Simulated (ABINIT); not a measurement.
# Converging GW for CsAuBr3 (I4/mmm) in ABINIT

What does each rung of G0W0 on CsAuBr3 (I4/mmm) cost, and what does it buy?

Method: LDA and many-body steps on it, plane waves, in ABINIT 10.8.3.

Most raw output is cut from this account.

## (1) The starting structure

The structure is tetragonal, space group I4/mmm (No. 139). The conventional cell has a = 7.759 Å, b = 7.759 Å, c = 11.308 Å, α = 90.00°, β = 90.00°, γ = 90.00°. Nearest to Cs lie 12 Br at 3.90 to 3.95 Å. Au has 4 Br at 2.44 Å nearest. Nearest to Au lie 6 Br at 2.40 to 3.05 Å. Nearest to Br lie 2 Au at 2.44 to 3.05 Å and 4 Cs at 3.95 Å. Nearest to Br lie 2 Au at 2.40 to 3.25 Å and 4 Cs at 3.90 Å. Farther neighbours and most contacts between anions are not listed.

The cell and positions come from the Crystallography Open Database and are kept as given unless a step says otherwise. Spin-orbit coupling is left out unless a step names it.

## (2) Empty states on the mesh, 2×2×2 mesh, 471 bands

This step: ABINIT 10.8.3; DFT, LDA, plane waves, norm-conserving pseudopotentials.

The sums over transitions need many empty states on a uniform mesh; this step solves for them.

run.abi

```
acell 3*1.0 Angstrom
rprim 
  -3.879600000000 3.879600000000 5.653950000000
  3.879600000000 -3.879600000000 5.653950000000
  3.879600000000 3.879600000000 -5.653950000000
ntypat 3
znucl 55 79 35
natom 10
typat 1 1 2 2 3 3 3 3 3 3
xred 
  0.750000000000 0.250000000000 0.500000000000
  0.250000000000 0.750000000000 0.500000000000
  0.000000000000 0.000000000000 0.000000000000
  0.500000000000 0.500000000000 0.000000000000
  0.222000000000 0.222000000000 0.444000000000
  0.222000000000 0.778000000000 0.000000000000
  0.778000000000 0.778000000000 0.556000000000
  0.778000000000 0.222000000000 0.000000000000
  0.712200000000 0.712200000000 0.000000000000
  0.287800000000 0.287800000000 0.000000000000
pp_dirpath "pseudos"
pseudos "Cs.upf, Au.upf, Br.upf"
ecut 28
ngkpt 2 2 2
nshiftk 1
shiftk 0 0 0
kptopt 1
chksymbreak 0
iscf -2
irdden 1
istwfk *1
nband 471
nbdbuf 42
tolwfr 1e-09
nstep 60
prtvol 0
indata_prefix "in"
outdata_prefix "out"
tmpdata_prefix "tmp"
```

On the command line:

```sh
$ OMP_NUM_THREADS=1 mpirun -n 4 abinit run.abi > log
```

The job ended after 14 min (4 MPI ranks of Intel Xeon Platinum 8488C (Sapphire Rapids), shared host; peak memory 1 GiB).

This step gave:

```yaml
gap: 0.9502 eV
k_of_the_valence_top: 0.5, 0, 0
k_of_the_conduction_bottom: 0.5, 0, 0
least_direct_gap: 0.9502 eV
k_points_computed: 4
lowest_point_of_the_top_converged_band_above_the_valence_top: 56.5567 eV
```

On this mesh the gap is 0.950 eV.

The density comes from a self-consistent run that is not shown.

## (3) Screening, 2×2×2 mesh, 96 bands, screening to 62.6 eV

The RPA dielectric matrix is built and inverted for each q.

This step: RPA screening on LDA, plane waves, norm-conserving pseudopotentials.

Edit run.abi of step 2 so:

```diff
@@ -28,10 +28,11 @@
 chksymbreak 0
-iscf -2
-irdden 1
 istwfk *1
-nband 471
-nbdbuf 42
-tolwfr 1e-09
-nstep 60
-prtvol 0
+occopt 1
+irdwfk 1
+optdriver 3
+nband 96
+ecuteps 2.3
+inclvkb 2
+awtr 1
+symchi 1
 indata_prefix "in"
```

It took 2.9 min on 4 MPI ranks; peak memory 7.5 GiB; 11 min of CPU time.

Numbers from this step:

* ε∞ with local fields, on this mesh, along the program's q direction: 21.26
* the same without local fields: 25.54
* plasma frequency: 19.92 eV
* plane waves in the screening matrix: 371

Local fields lower ε∞ by 17 %. On a Γ-centred mesh this coarse the value itself is usually too large, while a short band sum pulls it down.

## (4) 96 bands, 62.6 eV

The self-energy is evaluated for the states that the input lists, and the levels follow from it, in one-shot runs by the linearised quasiparticle equation.

This step: G0W0 on LDA, plane waves, norm-conserving pseudopotentials.

Edit run.abi of step 3 so:

```diff
@@ -31,8 +31,17 @@
 irdwfk 1
-optdriver 3
+optdriver 4
 nband 96
+gwcalctyp 0
+ecutsigx 28
+symsigma 1
+nkptgw 2
+kptgw 
+  0.5000000000 0.0000000000 0.0000000000
+  0.0000000000 0.0000000000 0.0000000000
+bdgw 
+  48 51
+  48 51
 ecuteps 2.3
-inclvkb 2
-awtr 1
-symchi 1
+irdscr 1
+ppmodel 1
 indata_prefix "in"
```

Elapsed: 47 s, on 4 MPI ranks; peak memory 7.9 GiB; 3.1 min of CPU time.

Numbers from this step:

| Quantity | Value |
| --- | --- |
| G0W0 gap on the points computed | 1.71 eV |
| starting gap on the mesh | 0.9502 eV |
| k of the valence top | 0.5, 0, 0 |
| k of the conduction bottom | 0.5, 0, 0 |
| Z at the valence top | 0.776 |
| Z at the conduction bottom | 0.782 |
| least direct G0W0 gap on the computed points | 1.71 eV |

The gap on the mesh goes from 0.95 eV to 1.71 eV, a correction of +0.76 eV.

## (5) Screening, 2×2×2 mesh, 204 bands, screening to 114.3 eV

This step: RPA screening on LDA, plane waves, norm-conserving pseudopotentials.

Edit run.abi of step 4 so:

```diff
@@ -31,17 +31,8 @@
 irdwfk 1
-optdriver 4
-nband 96
-gwcalctyp 0
-ecutsigx 28
-symsigma 1
-nkptgw 2
-kptgw 
-  0.5000000000 0.0000000000 0.0000000000
-  0.0000000000 0.0000000000 0.0000000000
-bdgw 
-  48 51
-  48 51
-ecuteps 2.3
-irdscr 1
-ppmodel 1
+optdriver 3
+nband 204
+ecuteps 4.2
+inclvkb 2
+awtr 1
+symchi 1
 indata_prefix "in"
```

Run time: 5.5 min. Hardware: 4 MPI ranks; peak memory 4 GiB; 22 min of CPU time.

This step gave:

```
ε∞ with local fields, on this mesh, along the program's q direction : 21.14
the same without local fields                                       : 25.74
plasma frequency                                                    : 19.92 eV
plane waves in the screening matrix                                 : 941
```

## (6) 204 bands, 114.3 eV

This step: G0W0 on LDA, plane waves, norm-conserving pseudopotentials.

Edit run.abi of step 5 so:

```diff
@@ -31,8 +31,17 @@
 irdwfk 1
-optdriver 3
+optdriver 4
 nband 204
+gwcalctyp 0
+ecutsigx 28
+symsigma 1
+nkptgw 2
+kptgw 
+  0.5000000000 0.0000000000 0.0000000000
+  0.0000000000 0.0000000000 0.0000000000
+bdgw 
+  48 51
+  48 51
 ecuteps 4.2
-inclvkb 2
-awtr 1
-symchi 1
+irdscr 1
+ppmodel 1
 indata_prefix "in"
```

It took 1.8 min on 4 MPI ranks; peak memory 8.7 GiB.

Numbers from this step:

```yaml
g0w0_gap_on_the_points_computed: 1.714 eV
starting_gap_on_the_mesh: 0.9502 eV
k_of_the_valence_top: 0.5, 0, 0
k_of_the_conduction_bottom: 0.5, 0, 0
z_at_the_valence_top: 0.777
z_at_the_conduction_bottom: 0.781
least_direct_g0w0_gap_on_the_computed_points: 1.714 eV
```

Against G0W0 in ABINIT (2×2×2 mesh, 96 bands, screening to 62.6 eV, Godby-Needs plasmon pole), the gap moves by +0.004 eV.

## (7) Screening, 2×2×2 mesh, 429 bands, screening to 176.9 eV

This step: RPA screening on LDA, plane waves, norm-conserving pseudopotentials.

Edit run.abi of step 6 so:

```diff
@@ -31,17 +31,8 @@
 irdwfk 1
-optdriver 4
-nband 204
-gwcalctyp 0
-ecutsigx 28
-symsigma 1
-nkptgw 2
-kptgw 
-  0.5000000000 0.0000000000 0.0000000000
-  0.0000000000 0.0000000000 0.0000000000
-bdgw 
-  48 51
-  48 51
-ecuteps 4.2
-irdscr 1
-ppmodel 1
+optdriver 3
+nband 429
+ecuteps 6.5
+inclvkb 2
+awtr 1
+symchi 1
 indata_prefix "in"
```

The job ended after 34 min (4 MPI ranks; peak memory 16 GiB).

This step gave:

```yaml
eps_infinity_with_local_fields_on_this_mesh_along_the_program_s_q_direction: 21.20
the_same_without_local_fields: 25.77
plasma_frequency: 19.92 eV
plane_waves_in_the_screening_matrix: 1849
```

## (8) 429 bands, 176.9 eV

This step: G0W0 on LDA, plane waves, norm-conserving pseudopotentials.

Edit run.abi of step 7 so:

```diff
@@ -31,8 +31,17 @@
 irdwfk 1
-optdriver 3
+optdriver 4
 nband 429
+gwcalctyp 0
+ecutsigx 28
+symsigma 1
+nkptgw 2
+kptgw 
+  0.5000000000 0.0000000000 0.0000000000
+  0.0000000000 0.0000000000 0.0000000000
+bdgw 
+  48 51
+  48 51
 ecuteps 6.5
-inclvkb 2
-awtr 1
-symchi 1
+irdscr 1
+ppmodel 1
 indata_prefix "in"
```

Run time: 11 min. Hardware: 4 MPI ranks; peak memory 15 GiB.

Numbers from this step:

* G0W0 gap on the points computed: 1.701 eV
* starting gap on the mesh: 0.9502 eV
* k of the valence top: 0.5, 0, 0
* k of the conduction bottom: 0.5, 0, 0
* least direct G0W0 gap on the computed points: 1.701 eV

Against G0W0 in ABINIT (2×2×2 mesh, 204 bands, screening to 114.3 eV, Godby-Needs plasmon pole), the gap moves by −0.013 eV.

## (9) The runs together

Times are wall times on 4 MPI ranks of Intel Xeon Platinum 8488C (Sapphire Rapids), shared host, good to a factor of about two. A run's time includes the screening step that it read.

| run | mesh | bands | screening cutoff (eV) | DFT gap (eV) | gap on the mesh (eV) | direct (eV) | ε∞ used | time |
| --- | --- | --- | --- | --- | --- | --- | --- | --- |
| 96 bands, 62.6 eV | 2×2×2 | 96 | 62.6 | 0.950 | 1.710 | 1.710 | 21.26 | 3.6 min |
| 204 bands, 114.3 eV | 2×2×2 | 204 | 114.3 | 0.950 | 1.714 | 1.714 | 21.14 | 7.3 min |
| 429 bands, 176.9 eV | 2×2×2 | 429 | 176.9 | 0.950 | 1.701 | 1.701 | 21.20 | 45 min |

## (10) Outcome

| Property | Result |
| --- | --- |
| 96 bands, 62.6 eV | 1.710 eV |
| 204 bands, 114.3 eV | 1.714 eV |
| 429 bands, 176.9 eV | 1.701 eV |
| known limits | not at the basis limit; d shell near the gap, gap tends to lie low; no spin-orbit coupling; coarse k mesh |

What this shows: From the first rung to the last the gap moves by −0.01 eV for 12 times the time. The gap turns back along the series, so no limit is drawn from it. In the G0W0 runs levels were corrected at 2 k points alone, so a gap called «on the mesh» is the least over those, and an edge elsewhere would be missed. A denser mesh or path gives a starting gap of 0.88 eV: the GW mesh misses a band edge, so its gaps are not the fundamental one. The 2×2×2 mesh is coarse for this cell, which bears on the long-range parts of exchange and screening. A d shell, filled or nearly so, lies near the gap. One-shot GW converges very slowly in bands there, not always from below, and on a semilocal start the gap tends to come out low; starts rich in exact exchange can overshoot instead. The many-body steps are scalar-relativistic: spin-orbit coupling is not in them.

[Paths, hosts, dates, memory and timing lines, banners, echoed tables and standing remarks are left out of the program output.]

[Logs are printed without paths, hosts, clocks, repeated set-up lines and the standing remarks that a program may print on its own settings, such as how far it seeks lower states.]

[Runs of the session that timed out or met a known fault of the program may be left out.]

[Hosts, paths, dates, database ids (printed as entryN), source tags and the programs' standing remarks are cut or masked in the printed files.]

[G0W0 gaps are taken among the corrected bands and points alone; a level outside them can change the order at an edge.]

[Where the unnamed code stands beside ABINIT at settings called matched, ABINIT's density can come from a denser mesh and the files from another edition; pairs whose starting gaps differed by over 0.03 eV were left out, so agreement reads better than it is.]
